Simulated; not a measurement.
# The interstitial Na_i (void) in SiC (F-43m) at charge +1, part 2 of 2

How does the lattice of SiC (F-43m) respond to Na_i (void) at charge +1, and which states lie at the filling edge? The model is a cell of 54 host atoms with 1 Na put in.

Plane-wave PAW DFT, r2SCAN; relaxation and single points of a defect supercell at fixed charge in a uniform background.

So far: Set-up; Geometry, r2SCAN.

## 3. Single point

Level of this step: plane-wave PAW DFT, r2SCAN; single point of a charged defect supercell on the structure relaxed with r2SCAN; PAW set soft_1.

This run also reports how far each state near the gap is spread.

File qp1.point/input.yaml:

```yaml
crystal:
  checkpoint: "../qp1.relax.run"
  host: checkpoint
total_charge: 1
basis:
  ecutwfc: 500
  xc_grid: 2
hamiltonian:
  xc: r2scan
  pseudopotentials: { kind: paw, paw: { folder: soft_1 } }
kpoints:
  mp_grid: { grid: [2, 2, 2], shift: [0.5, 0.5, 0.5] }
scf:
  occupations: { method: fixed }
  max_iter: 100
output:
  forces: true
  eigenvalues: true
  charged_corrections:
    epsilon: 7.06
    static_epsilon: 10.43
    defect_position: [0.25, 0.25, 0.916667]
  eigenstates: { localisation: true }
  populations: true
  band_densities: [{ bands: [v1, v1] }, { bands: [c1, c1] }]
  write_density: true
  write_potential: true
  volumetric_format: npy
  elf: true
checkpoint:
  read: "../qp1.relax.run"
  write: "../qp1.point.run"
  compress: false
  write_wavefunctions: false
  write_every: 100000
```

Command:

```bash
dft run input.yaml --threads 4 --pin off --max-ram 7536MiB --backend cpu --events-out ev --progress --plain --runs-dir out
```

Numbers of over 12 decimals in the logs are rounded to 6 here.

What it wrote:

```text
[...]
crystal.checkpoint: the structure is that of <dir>, a `relax` run, at its step 5: its result, under r2scan at a charge of 1 e; 55 atoms read, 0 with a starting moment; crystal.structure_sha256 for this input is
[...]
Crystal: 55 atoms, lattice volume = 558.142 Å³
Basis set: ecut = 500 eV, 14163 PW (Γ), exchange–correlation on 144×144×144 points (8 copies of the dense FFT grid, shifted against one another)
Bands: 167, of which v1, the nominal top of the filled ones, is band 112 counted from 1 (111 counted from 0)
Symmetry: 1 space group operations
[...]
k-points: 4 of 8 (time reversal used)
[...]
SCF iter   1: F=—  HF=-25557.969063 eV  |F-HF|=—  |Δ(HF+E_count)|=         —  Δρ=9.57e-7  dr2=4.01e-9  dr2_τ=1.40e-10  ethr=5.67e-12  ⟨swp⟩=3.0  Hψ=1570  notcnv=0
[...]
SCF iter   2: F=-25557.969063 eV  HF=-25557.969063 eV  |F-HF|=1.16e-9  |Δ(HF+E_count)|=   1.93e-9  Δρ=6.09e-7  dr2=1.64e-9  dr2_τ=3.08e-11  ethr=1.79e-12  ⟨swp⟩=7.0  Hψ=3030  notcnv=0
SCF 1 converged in 2 iterations: F = -25557.969063 eV  dr2 = 1.64e-9
[...]
SCF converged after 2 iterations
Free energy (F): -25557.969063 eV
[...]
Internal energy: -25557.969063 eV  (E = F + TS)
E sigma→0 (E₀):  -25557.969063 eV
Fermi energy:    9.536179 eV
[...]
--- Forces (eV/Å), atoms counted from 1 ---
  atom   1  Si     0.00047098     0.00129692    -0.00303530
  atom   2  C      0.00213777    -0.00003918     0.00880295
  [... 4 atoms left out ...]
  atom   7  Si    -0.00431385    -0.01143046    -0.01088473
  atom   8  C     -0.00390291     0.00502964     0.00220081
  [... 3 atoms left out ...]
  atom  12  C      0.00401000     0.00533345    -0.00197633
  [... 6 atoms left out ...]
  atom  19  Si    -0.00839886     0.00305986    -0.00700236
  [... 4 atoms left out ...]
  atom  24  C      0.00572783    -0.00059374     0.00330994
  atom  25  Si     0.01154316     0.00064734     0.00620000
  [... 3 atoms left out ...]
  atom  29  Si    -0.00748630    -0.00753729     0.00108905
  atom  30  C      0.00096795     0.00192805    -0.00110448
  [... 24 atoms left out ...]
  atom  55  Na     0.00181124     0.00184801    -0.00006286
  max |Σ_I F_I| component: 1.75e-3 eV/Å
--- Charged-cell corrections in eV (Makov–Payne, q = +1.000 e, ε = 7.060 of the electrons, 10.430 with the ions) ---
[...]
E_corr1          = +0.357746  (monopole, q²α_M/2εL)
  F Makov-Payne    = n/a  (the rows are of the electrons' constant alone; dft place-levels tells what screens the charge)
[...]
--- Band table (eV) ---
[...]
[... further k-points left out ...]
--- Löwdin populations: 55 sites ---
  site symbol       q [e]
     0     Si      2.9392
     1      C      4.9738
  [... 4 atoms left out ...]
     6     Si      3.0255
     7      C      4.9741
  [... 3 atoms left out ...]
    11      C      4.9739
  [... 6 atoms left out ...]
    18     Si      3.0254
  [... 4 atoms left out ...]
    23      C      4.9739
    24     Si      3.0256
  [... 3 atoms left out ...]
    28     Si      3.0254
    29      C      4.9741
  [... 24 atoms left out ...]
    54     Na      8.1212
  spilling = 0.009793 (of n_electrons = 224.000000)
--- Band densities, each state counted as filled ---
  window                                       electrons  max residual (eV)  cut levels
  bands: [v1, v1]                               2.000000             3.0e-9           1
  bands: [c1, c1]                               2.000000             4.5e-5           1
```

Wall time 24 s (4 threads of Arm Neoverse V1, shared host); peak memory 2.4 GiB; 95 s of CPU time.

From eigenstates.tsv, first k-point; energies on the run's zero. The participation number counts the atoms that a state is spread over, of 55; bands count from 0.

```
spin  band  energy (eV)  occupation  participation  largest share on  share
both   106        8.765        2.00           36.6               C48   0.04
both   107        8.902        2.00           36.7                C6   0.05
both   108        8.982        2.00           40.3                C6   0.04
both   109        8.982        2.00           40.3                C6   0.04
both   110        9.536        2.00           37.7                C4   0.04
both   111        9.536        2.00           37.7               C42   0.04
both   112       12.339        0.00           48.5              Si19   0.04
both   113       12.339        0.00           48.5               Si7   0.04
both   114       12.595        0.00           48.3              Si33   0.03
both   115       13.096        0.00           47.4               Si7   0.04
both   116       13.096        0.00           47.4              Si29   0.04
```

Under r2SCAN at the first k-point of a 2×2×2 shifted mesh, the highest filled state is spread over 38 of 55 atoms, and the lowest empty one, 2.80 eV above it, is spread over 49 of 55 atoms.

Löwdin populations of the atoms near the centre, and their excess over far atoms of the same element, which can also hold differences between inequivalent host sites (the log counts sites from 0):

```
atom  distance from the centre (Å)  electrons  excess
Na55                          0.00      8.121       -
Si29                          2.08      3.025   0.104
 Si7                          2.09      3.026   0.104
Si19                          2.09      3.025   0.104
Si25                          2.09      3.026   0.104
 C12                          2.20      4.974   0.005
 C24                          2.21      4.974   0.005
 C30                          2.21      4.974   0.006
```

Smooth density of the highest filled band in the ac plane at fractional y = 0.250, through the centre, with atoms of Na within 0.45 Å of it.

Values in units of 1e-3 Å⁻³, 13 rows by 16 columns, each cell a mean:
```
1.4 1.5 0.6 1.3 1.1 1.0 1.9 1.0 0.2 0.1 0.6 1.6 1.2 0.4 0.1 0.3
0.3 0.9 1.0 0.6 1.4 0.4 0.7 0.9 0.4 0.1 0.2 0.4 0.8 0.6 0.1 0.1
1.1 0.7 1.5 1.0 0.7 1.0 0.7 1.1 1.2 0.7 1.5 0.9 0.7 1.2 0.6 1.1
7.4 2.6 0.6 0.6 1.0 4.2 2.7 0.5 0.6 1.0 5.1 6.1 1.3 0.5 0.6 3.3
5.0 3.8 0.8 0.1 0.3 2.6 3.8 1.1 0.2 0.2 2.0 5.2 2.6 0.4 0.2 1.1
0.5 0.8 0.5 0.1 0.1 0.2 0.6 0.4 0.1 0.0 0.2 0.7 0.8 0.3 0.0 0.1
0.5 0.7 1.2 0.7 0.4 0.5 0.2 0.4 0.4 0.3 0.7 0.5 1.0 1.0 0.4 0.6
4.8 1.3 0.6 0.7 1.1 3.1 1.4 0.3 0.4 0.8 2.9 2.2 0.5 0.8 0.8 2.9
7.0 4.5 0.8 0.3 0.6 3.5 3.8 1.0 0.2 0.3 2.3 4.5 1.9 0.5 0.4 1.9
1.0 1.5 0.6 0.1 0.1 0.5 1.0 0.6 0.1 0.0 0.2 0.9 0.9 0.3 0.1 0.1
0.3 0.9 1.2 0.4 0.2 0.3 0.3 0.5 0.3 0.2 0.2 0.3 0.5 0.3 0.1 0.2
1.6 0.6 1.1 0.9 1.1 2.3 0.9 0.3 0.5 0.7 1.8 1.1 0.3 0.4 0.4 1.8
5.5 2.5 0.6 0.5 1.1 4.6 4.5 1.0 0.2 0.5 3.3 4.6 1.4 0.3 0.3 2.5
```
Columns run along a (9.2 Å), rows up along c (9.2 Å). Atoms in or near the plane, at fractional coordinates: Na at (0.25, 0.92).

Smooth density of the lowest empty band in the ac plane at fractional y = 0.250, through the centre, with atoms of Na within 0.45 Å of it.

Ten steps, logarithmic in the rise over the least value, from '_' (0.01 × 1e-2 Å⁻³) to '@' (1.30 × 1e-2 Å⁻³), each cell a mean:
```
%%##****--==++==**####%%@@@@@@@@@@%%##**##%%@@@@@@@@
%%##****==**%%##==++**##%%@@@@@@@@%%##**##%%@@@@@@@@
%%##++++++==####==--==++##%%@@@@@@%%##++++##%%@@@@@@
%%**====++====--::------==**%%@@@@%%##++--++##%%@@@@
%%**--..--++++++++++--..__--**##%%%%**==__..==**%%%%
##++--::==++********==------==**####**==::--==++**##
++==++****######**++++********##**++==++++******##**
**++##%%%%%%%%%%%%**++##%%%%%%%%%%##++**##%%%%%%%%%%
%%**##%%@@@@@@@@@@%%**%%@@@@@@@@@@%%##**%%%%%%%%@@@@
%%##**##%%@@@@@@@@@@##%%@@@@@@@@@@%%##**##%%%%@@@@@@
%%**++++##%%@@@@@@%%####%%@@@@@@@@%%##++++##%%%%@@%%
%%**==--++##%%@@@@%%**++**##%%@@@@%%##++::++##%%%%%%
%%**--__::++##%%%%##++--::++##%%@@%%##==__..==**%%%%
##++--::--==++**##**==----==++**####**--::--==++**##
++==++++****##****====******######**====++**********
**==**##%%%%%%%%##****##%%%%%%%%%%##++**##%%%%%%%%%%
%%**##%%%%@@@@@@@@##**%%@@@@@@@@@@%%####%%@@@@@@@@@@
%%##**##%%@@@@@@@@%%**##%%@@@@@@@@%%##**##@@@@@@@@@@
%%##++++##@@@@@@@@%%##++##%%@@@@@@%%##****%%@@@@@@@@
%%**==::++##@@@@@@%%##==++##%%@@@@%%##++--**%%@@@@@@
%%**--__--**%%@@@@%%##--..==**%%@@%%##++..--**%%@@@@
##**==::::==**##%%##**======++**##%%**==--==++####%%
========--==++****++==**########****====++**##%%##**
**++**++--::==**##****%%@@@@@@%%%%##++++##%%%%@@@@%%
```
Columns run along a (9.2 Å), rows up along c (9.2 Å). Atoms in or near the plane, at fractional coordinates: Na at (0.25, 0.92).

Electrostatic potential energy in the ac plane at fractional y = 0.250, through the centre, with atoms of Na within 0.45 Å of it. With pseudopotentials it is smooth inside the atoms' cores, unlike the true potential.

Ten even steps from '_' (-21 eV) to '@' (13 eV), each cell a mean:
```
**++**##==____::****++**##%%@@@@%%**----++%%@@@@%%##
%%%%%%%%++______--##%%%%%%@@@@@@@@%%######%%@@@@@@@@
@@@@@@@@%%--______##%%@@@@@@@@@@@@@@@@@@@@@@@@@@@@@@
@@@@@@@@@@%%==..--##@@@@@@@@@@@@@@@@@@@@@@@@@@@@@@@@
%%@@@@@@@@@@%%##**##%%@@@@@@@@%%####%%@@@@@@@@@@%%##
==**%%@@@@@@%%##****%%@@@@@@@@%%++==++##@@@@@@@@##==
__..**%%@@@@@@##==--++%%@@@@@@%%==____==%%@@@@@@##::
____--##@@@@@@##==....++%%@@@@%%**::__..**%%@@@@%%++
++--==##%%@@@@%%**--::==##%%@@@@%%**----**%%@@@@@@##
%%####%%@@@@@@@@%%##****##%%@@@@@@%%######%%@@@@@@@@
@@@@@@@@@@@@@@@@@@@@%%%%%%@@@@@@@@@@@@@@@@@@@@@@@@@@
@@@@@@@@@@@@@@@@@@@@@@@@@@@@@@@@@@@@@@@@@@@@@@@@@@@@
%%%%@@@@@@@@%%####%%@@@@@@@@@@%%####%%@@@@@@@@@@%%##
--**%%@@@@@@%%**--==##@@@@@@@@%%++--++##@@@@@@@@##==
__..++%%@@@@%%++..__::##@@@@@@%%==____--##@@@@@@##--
..__--##@@@@@@##--____==%%@@@@%%**::__..**%%@@@@%%++
++--==##%%@@@@%%##==--++##@@@@@@%%**----**%%@@@@@@%%
%%####%%@@@@@@@@%%%%####%%@@@@@@@@%%######%%@@@@@@@@
@@@@@@@@@@@@@@@@@@@@@@@@@@@@@@@@@@@@@@@@@@@@@@@@@@@@
@@@@@@@@@@@@@@@@%%@@@@@@@@@@@@@@@@@@@@@@@@@@@@@@%%@@
%%@@@@@@@@@@@@%%####%%@@@@@@@@%%####%%@@@@@@@@%%####
++##@@@@@@@@%%##==--**%%@@@@@@%%++==++##@@@@@@%%++--
..==##%%%%%%%%##==....++%%@@@@%%==____==%%@@@@%%++::
..::**####++**##**--..==##@@@@%%**..__..**%%@@@@##==
```
Columns run along a (9.2 Å; values clipped at the 3rd and 97th percentile), rows up along c (9.2 Å). Atoms in or near the plane, at fractional coordinates: Na at (0.25, 0.92).

From the caveats of place-levels on the r2SCAN run of this state at a 2×2×2 shifted mesh, each cut to its opening words:

- charge +1: it parts from the run at its places by a charge that spreads by about 3 Å along one vector (1.3 Å or more is wide), by its potential at epsilon 7.06, taken for [...]
- charge +1: its alignment with the host at atomic sites is doubtful: the mean over the far sites moves by -0.1703 eV from their farther parts to their nearer, more than [...]

## 4. Outcome

| Property | Result |
| --- | --- |
| charge | +1 |
| total moment | none, the run has no spin polarisation |
| energy gained in the first finished relaxation of this state as set up | 4.79 eV, from the start as set up |
| largest displacement from the places given at the start | 0.20 Å |
| neighbours of Na55 | Si 2.09, Si 2.09, Si 2.09, Si 2.09, C 2.21, C 2.21, C 2.21, C 2.21, C 2.21, C 2.21 Å |
| highest filled state at the first k-point | spread over 38 of 55 atoms |
| lowest empty state at the first k-point | 2.80 eV above it, spread over 49 of 55 atoms |

What this shows: At charge +1 the cell relaxes by 4.79 eV from its start (a figure that depends in part on that start) in its first finished relaxation; after the last one (r2SCAN) atoms stand up to 0.20 Å from the places given at the start; at the first k-point the highest filled state is spread over 38 of 55 atoms and the lowest empty one lies 2.80 eV above it. place-levels (r2SCAN) holds charge +1 at 0 μB, and puts (+1/0) at 1.76 eV (with band filling) above the valence top, with a gap of 1.71 eV. The energy fell by 4.789 eV from the randomly displaced start; against the sites as typed, Si29 ends farthest off, by 0.20 Å, once the mean shift is taken out. Against a neutral run at the same places, place-levels reads the difference in charge as wide (3.00 Å where it is widest against the cell, wide from 1.31 Å); the carrier so read can be that of either run. What this leaves open: r2SCAN makes the gap too small and tends to spread out bound carriers.

[Logs are printed without paths, hosts, clocks, repeated set-up lines and the standing remarks that a program may print on its own settings, such as how far it seeks lower states.]

[Hosts, paths, dates, database ids (printed as entryN), source tags and the programs' standing remarks are cut or masked in the printed files.]

[A defect's name tells the site on which it was built; relaxed atoms can leave that site.]

[For some hosts the program warned that the k-mesh of the response run may be too coarse for force constants and the static dielectric constant; such warnings are not shown here.]
